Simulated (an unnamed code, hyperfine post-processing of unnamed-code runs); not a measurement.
# From spin density to shift: 31P in LiFePO4

A spin-polarised calculation (DFT, PBEsol+U, plane-wave PAW, default files (PAW set soft_2), collinear spin, scalar-relativistic; the unnamed code) with all Fe moments parallel (S = 2 each) puts a spin density ρ↑ − ρ↓ of 0.1256 e/Å³, counted along the moments, at one P nucleus (3 Fe through links of 92° (2) and 126° (2)). Take g = 2, spin-only moments and Θ = 0 K (a pure Curie law); γ/2π of 31P is 17.2515 MHz/T.

**Task.** Find the contact field, the hyperfine constant and the contact shift at 298 K and 250 K, supposing that the crystal is a paramagnet with these local moments at both.

1. A spin density ρ_s carries a moment density μB ρ_s, and the contact field is B_c = (2μ₀/3) μB ρ_s. For 1 e/Å³ that is 7.769 T, so B_c = 0.9758 T.

2. With H = A S·I summed over the ions, A = γB_c/(2πS) = 17.2515 × 0.9758 / 2 = 8.42 MHz.

3. In a field B0 the paramagnet reaches only a fraction of saturation, M/M_sat = g μB (S + 1) B0 / [3 k_B (T − Θ)]. At 298 K this is 4.5081e-03 per tesla, or 5.27 % at 11.7 T.

4. The shift is that fraction of B_c over B0, so B0 drops out: δ = 0.9758 × 4.5081e-03 × 10⁶ = 4400 ppm at 298 K.

5. At 250 K it scales by (298 − Θ)/(250 − Θ) = 1.192, to 5240 ppm.

6. The sign says that the spin at the nucleus is parallel to the Fe moments, as where half-filled orbitals delocalise onto the site. Over this level and the 2 others of the session's ladder with the same moment and an open gap (any hybrids aside), the field runs from 0.662 to 0.976 T. Spin flips in this cell gave a rough Θ of -101 K, not relied on, which would scale the first shift by 0.75. Orbital and pseudocontact parts are not included.

Run time: 24 s on 8 threads of Intel Xeon 6975P-C (Granite Rapids), shared host (unnamed code, SCF and fields at the nuclei, PBEsol+U, spin-polarised, LiFePO4, 28 atoms, k-mesh 5×5×4, cutoff 420 eV).

[Hosts, paths, dates, database ids (printed as entryN), source tags and the programs' standing remarks are cut or masked in the printed files.]
